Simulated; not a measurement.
Records of electronic-structure calculations.

```xyz
6
Lattice="-2.574 2.574 2.104 2.574 -2.574 2.104 2.574 2.574 -2.104" Properties=species:S:1:pos:R:3 pbc="T T T" subject="Collinear magnetic orders of Mn2B" method="LDA; plane-wave spin-polarised DFT, collinear, default PAW files, self-consistent single point (and 2 further levels or steps)" program="unnamed code" settings_of_one_run="cutoff 420 eV, 14×14×14 k-mesh, Fermi-Dirac occupations, smearing width 0.1 eV, start orbitals atoms, PAW set soft 2" cost="6 runs, 47 min in all on 4 threads of Intel Xeon Platinum 8259CL at 2.50GHz (Skylake/Cascade Lake), shared host (the runs of this entry)" notes="In doubt: couplings from runs with rigid moments are approximate, which bears on exchange couplings and what follows from them. The program’s warnings: look outside group and minimisation memory short. Functional: LDA. Moments collapse or turn in other orders of this system. The cell is a database entry; whether it is the phase that this substance takes at low temperature was not checked, so the results belong to this structure alone." lowest_state_found="antiferromagnetic (initial antiferro ++−−)" largest_site_moment_in_that_state="0.539 μB" net_moment_a_cell_in_that_state="0 μB" next_state="non-magnetic, 1.47 meV a magnetic atom higher"
Mn    0.839    3.413    0.000
Mn    1.735    0.839    0.000
Mn    1.735   -0.839    2.104
Mn    0.839    1.735    2.104
B     0.000    0.000    1.052
B     0.000    0.000    3.156
```

[Logs and program files are shortened in this print: banners, set-up blocks, solver, clock and traceback lines can be left out without a mark of their own.]

[Logs are printed without paths, hosts, clocks, repeated set-up lines and the standing remarks that a program may print on its own settings, such as how far it seeks lower states.]

[Hosts, paths, dates, database ids (printed as entryN), source tags and the programs' standing remarks are cut or masked in the printed files.]

[Where a cell is said to come from a database of computed structures, the database is the Materials Project.]
